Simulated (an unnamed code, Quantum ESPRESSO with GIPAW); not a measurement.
# From a field gradient to a quadrupolar line: 17O in Sr2CaWO6

A plane-wave PAW calculation (PBEsol, the unnamed code) gives this electric field gradient, in 10²¹ V/m² and Cartesian axes, at one O site of Sr2CaWO6 (atom 5; bound to WCaSr4; site symmetry 4mm):

```
     -1.0772        0.0000        0.0000
      0.0000        0.5386        0.0000
      0.0000        0.0000        0.5386
```

17O has spin 5/2, Q = -0.02558 barn and |γ|/2π = 5.7742 MHz/T. The cell is the Fm-3m form of a database entry, atoms relaxed, static and at 0 K, with no spin-orbit coupling beside its heavy atoms. 

**Task.** Find C_Q, η_Q and ν_Q, and the shift and width of the central transition under fast MAS at 9.4 T and 16.4 T.

1. The tensor is symmetric and traceless. Its eigenvalues, ordered by size, are V_xx = 0.5386, V_yy = 0.5386 and V_zz = -1.0772.

2. η_Q = (V_xx − V_yy)/V_zz = 0.000.

3. C_Q = eQV_zz/h. One unit of 10²¹ V/m² with one barn gives 24.18 MHz, so C_Q = 24.18 × −0.02558 × −1.0772 = 0.666 MHz. A spectrum shows its size, not its sign.

4. ν_Q = 3C_Q/[2I(2I−1)] = 0.100 MHz in size, and P_Q = |C_Q|√(1 + η²/3) = 0.666 MHz.

5. The resonances lie at ν0 = 54.28 and 94.70 MHz, so ν_Q/ν0 is 0.002 at most and second order holds. The centre of gravity moves by δ_Q = −(3/40)(P_Q/ν0)² F × 10⁶ ppm, with F = [I(I+1) − 3/4]/[I²(2I−1)²] = 0.08: -0.904 ppm at 9.4 T and -0.297 ppm at 16.4 T.

6. Summing the second-order term over orientations gives a full width of 1.94 ppm (0.11 kHz) and 0.636 ppm (0.060 kHz). In ppm both fall as 1/B²: (9.4/16.4)² = 0.329. The spinning rate must pass the static width for this shape to show cleanly.

Run time: 1.4 s on 4 threads of Intel Xeon Platinum 8488C (Sapphire Rapids), shared host (unnamed code, SCF and fields at the nuclei, PBEsol, Sr2CaWO6, 10 atoms, k-mesh 6×6×6, cutoff 420 eV).

[Banner, clock, file and message-heading lines were taken out of the pw.x and gipaw.x logs.]

[Logs are printed without paths, hosts, clocks, repeated set-up lines and the standing remarks that a program may print on its own settings, such as how far it seeks lower states.]

[Hosts, paths, dates, database ids (printed as entryN), source tags and the programs' standing remarks are cut or masked in the printed files.]

[This study's Quantum ESPRESSO runs used a patched development version (8.0dev).]
